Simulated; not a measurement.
# How many bands does the GW gap of Bi2Te2Se (R-3m) need?, part 2 of 2

Aim: see how the G0W0 gap of Bi2Te2Se (R-3m) on r2SCAN moves with empty bands and screening cutoff, and what each rung costs.

G0W0 on r2SCAN, plane waves, PAW. Known limits of the many-body steps: not at the basis limit; mesh may overstate the screening; no spin-orbit coupling.

So far. Step 4 (955 empty bands, screening to 190 eV): Against the run with 4×4×4 mesh, 443 empty bands, screening to 114 eV, the gap moves by +0.07 eV.

## Step 5: Changing the frequency model: 4×4×4 mesh, 443 empty bands, screening to 114 eV, plasmon pole

A plasmon pole stands in for the full frequency dependence of the screening; this run shows what that costs in accuracy. Bands and cutoff differ from the step before, so it is read against an earlier run that matches them.

Contents of input.yaml:

```yaml
crystal:
  lattice:
    - [2.15335, 1.243237, 9.998467]
    - [-2.15335, 1.243237, 9.998467]
    - [0.0, -2.486474, 9.998467]
  atoms:
    - { symbol: Bi, position: [0.6058320132, 0.6058320132, 0.6058320132] }
    - { symbol: Bi, position: [0.3941679868, 0.3941679868, 0.3941679868] }
    - { symbol: Te, position: [0.2144078156, 0.2144078156, 0.2144078156] }
    - { symbol: Te, position: [0.7855921844, 0.7855921844, 0.7855921844] }
    - { symbol: Se, position: [0.0, 0.0, 0.0] }
kpoints:
  mp_grid: { grid: [4, 4, 4] }
hamiltonian:
  xc: r2scan
scf:
  occupations: { method: fixed }
gw:
  n_empty_bands: 443
  ecut_chi: 114
  qp_bands: [v2, c2]
  qp_kpoints: band_edges
  screening: { model: godby_needs }
```

Launch:

```sh
dft run input.yaml --threads 3 --pin off --max-ram 92160MiB --backend cuda --events-out ev --progress --plain --runs-dir out --devices 1 --max-vram 13GiB  # rebuilt from the run's record
```

Numbers of over 12 decimals in the logs are rounded to 6 here.

Output:

```text
GPUs: using 1 of 1 available (devices: 1).
[...]
GPU FFT provider: cuFFT
GPU libraries: cuBLAS 13.8.2, cuFFT 12.4.0, cuSOLVER 12.3.4
Crystal: 5 atoms, lattice volume = 160.603 Å³
Basis set: ecut = 500 eV, 4087 PW (Γ), exchange–correlation on 320×320×320 points (64 copies of the dense FFT grid, shifted against one another)
Bands: 47, of which v1, the nominal top of the filled ones, is band 39 counted from 1 (38 counted from 0)
[...]
2    41     10.6982    -9.8222    -3.2389   -13.0706  0.8026    10.7077    10.7077  root
[...]
8    38      7.9807   -16.0960     1.2940   -14.6114  0.7879     7.7900     7.7902  root
     8    39      8.7176   -15.6849     0.6406   -14.9031  0.7936     8.5763     8.5764  root
     8    40      9.9646    -9.8113    -3.1233   -12.8793  0.8053     9.9093     9.9093  root
     8    41     10.6731   -10.0594    -3.2630   -13.3516  0.8016    10.7023    10.7023  root
[key lines of the parts left out:]
SCF converged after 7 iterations
Free energy (F): -44291.542996 eV
Fermi energy:    9.056196 eV
```

It took 77 s on 1 × NVIDIA H100 80GB HBM3 (shared by 6 runs) with 3 threads of AMD EPYC 7R13 (Zen 3), shared host; peak memory 4.6 GiB.

Numbers from this step:

* bands summed: 482
* plasmon-pole fit frequency: 25.88 eV
* RPA ε∞ on this mesh (eigenvalues): 24.42, 24.42, 32.24
* plane waves in the screening matrix: 449
* G0W0 gap on the mesh: 0.4180 eV
* k of the valence top: 0, 0, 0
* k of the conduction bottom: 0, 0, 0
* starting gap on the mesh: 0.3518 eV
* least direct G0W0 gap on the computed points: 0.4180 eV

Against the run with 4×4×4 mesh, 443 empty bands, screening to 114 eV, the gap moves by −0.02 eV.

## Step 6: Changing the files: 4×4×4 mesh, 443 empty bands, screening to 114 eV, hard PAW files

Other atomic data (hard PAW) test the pseudisation: the cutoff goes from 500 to 820 eV and the valence electrons from 78 to 94, which opens shells that were frozen.

Changes to input.yaml since step 5:

```diff
@@ -15,2 +15,3 @@
   xc: r2scan
+  pseudopotentials: { kind: paw, source: dft }
 scf:
@@ -22,2 +23,2 @@
   qp_kpoints: band_edges
-  screening: { model: godby_needs }
+  screening: { model: contour_deformation }
```

Output:

```text
GPUs: using 1 of 1 available (devices: 1).
[...]
GPU FFT provider: cuFFT
GPU libraries: cuBLAS 13.8.2, cuFFT 12.4.0, cuSOLVER 12.3.4
Crystal: 5 atoms, lattice volume = 160.603 Å³
Basis set: ecut = 820 eV, 8489 PW (Γ), exchange–correlation on 480×480×480 points (64 copies of the dense FFT grid, shifted against one another)
Bands: 57, of which v1, the nominal top of the filled ones, is band 47 counted from 1 (46 counted from 0)
[...]
2    49     11.7184    -9.8469    -3.2362   -13.0957  0.7735    11.7310    11.7310  root
[...]
8    46      8.9984   -16.1078     1.2943   -14.6214  0.7515     8.8060     8.8064  root
     8    47      9.7321   -15.7135     0.6117   -14.9285  0.7655     9.5588     9.5589  root
     8    48     10.9835    -9.8432    -3.1290   -12.9133  0.7832    10.9247    10.9247  root
     8    49     11.6934   -10.0869    -3.2658   -13.3799  0.7709    11.7206    11.7206  root
[key lines of the parts left out:]
SCF converged after 9 iterations
Free energy (F): -51644.738043 eV
Fermi energy:    10.071521 eV
```

Wall time 2 min (1 × NVIDIA H100 80GB HBM3 (shared by 6 runs) with 3 threads); peak memory 7.3 GiB; 3.6 min of CPU time.

This step gave:

```
bands summed                                 : 490
RPA ε∞ on this mesh (eigenvalues)            : 24.36, 24.36, 31.83
plane waves in the screening matrix          : 449
G0W0 gap on the mesh                         : 0.4362 eV
k of the valence top                         : 0, 0, 0
k of the conduction bottom                   : 0, 0, 0
starting gap on the mesh                     : 0.3545 eV
least direct G0W0 gap on the computed points : 0.4362 eV
```

Against the run with 4×4×4 mesh, 443 empty bands, screening to 114 eV, the gap moves by −0.003 eV.

## Step 7: Convergence and cost

Times are wall times on 1 × NVIDIA H100 80GB HBM3 (shared by 6 runs) with 3 threads of AMD EPYC 7R13 (Zen 3), shared host, good to a factor of about two.

| mesh | files | frequency | bands summed | cutoff (eV) | start (eV) | G0W0 (eV) | time | host memory (GiB) |
| --- | --- | --- | --- | --- | --- | --- | --- | --- |
| 4×4×4 | default PAW | contour deformation | 195 | 57 | 0.352 | 0.361 | 32 s | 2.7 |
| 4×4×4 | default PAW | contour deformation | 482 | 114 | 0.352 | 0.439 | 72 s | 3.4 |
| 4×4×4 | default PAW | contour deformation | 994 | 190 | 0.352 | 0.510 | 2.5 min | 5.4 |
| 4×4×4 | default PAW | plasmon pole | 482 | 114 | 0.352 | 0.418 | 77 s | 4.6 |
| 4×4×4 | hard PAW | contour deformation | 490 | 114 | 0.355 | 0.436 | 2 min | 7.3 |

How the two edges are built up, in eV (the quasiparticle level is the starting level plus Σx plus Σc less Vxc):

```csv
run,edge,start,Σx,Σc,Vxc,Z,QP
195 bands,valence top,9.06,-15.07,0.55,-14.73,0.77,9.26
195 bands,conduction bottom,9.41,-9.83,-2.59,-12.63,0.79,9.62
482 bands,valence top,9.06,-15.07,0.15,-14.73,0.77,8.87
482 bands,conduction bottom,9.41,-9.83,-2.90,-12.63,0.79,9.31
994 bands,valence top,9.06,-15.07,-0.06,-14.73,0.77,8.65
994 bands,conduction bottom,9.41,-9.83,-3.04,-12.63,0.79,9.17
```

## Step 8: What came out

| Property | Result |
| --- | --- |
| 195 bands, 57 eV | 0.361 eV |
| 482 bands, 114 eV | 0.439 eV |
| 994 bands, 190 eV | 0.510 eV |
| estimated limit in bands and cutoff | 0.58 eV |
| mesh and start | 4×4×4, r2SCAN |

In words: A line in one over the bands through the two highest rungs gives 0.58 eV, +0.07 eV from the top rung; the pair below gives 0.49 eV, so the estimate is still climbing. The rungs stand 0.22 eV (195 bands), 0.14 eV (482 bands) and 0.07 eV (994 bands) from it. From 195 to 994 bands the gap moves by +0.15 eV while the time grows 4.7-fold. Σc changes by −0.60 eV at the valence top and −0.45 eV at the conduction bottom, so the levels themselves move more than the gap between them. The plasmon-pole model gives −0.02 eV against contour deformation, 24 % of the correction, and saved no time in this program. Hard PAW files move the gap by −0.003 eV at equal bands and cutoff, +0.003 eV of it in the start. The cheapest rung within 0.1 eV of this estimate is that with 994 bands (2.5 min). The RPA ε∞ on this mesh reaches over 25; with a narrow direct gap a coarse mesh can overstate it, and the correction is then too small. The many-body steps are scalar-relativistic: spin-orbit coupling is not in them.

[Paths, hosts, dates, memory and timing lines, banners, echoed tables and standing remarks are left out of the program output.]

[Logs are printed without paths, hosts, clocks, repeated set-up lines and the standing remarks that a program may print on its own settings, such as how far it seeks lower states.]

[Runs of the session that timed out or met a known fault of the program may be left out.]

[Cells called generated may have been cut or substituted from an entry of the Crystallography Open Database or the Materials Project.]

[Hosts, paths, dates, database ids (printed as entryN), source tags and the programs' standing remarks are cut or masked in the printed files.]
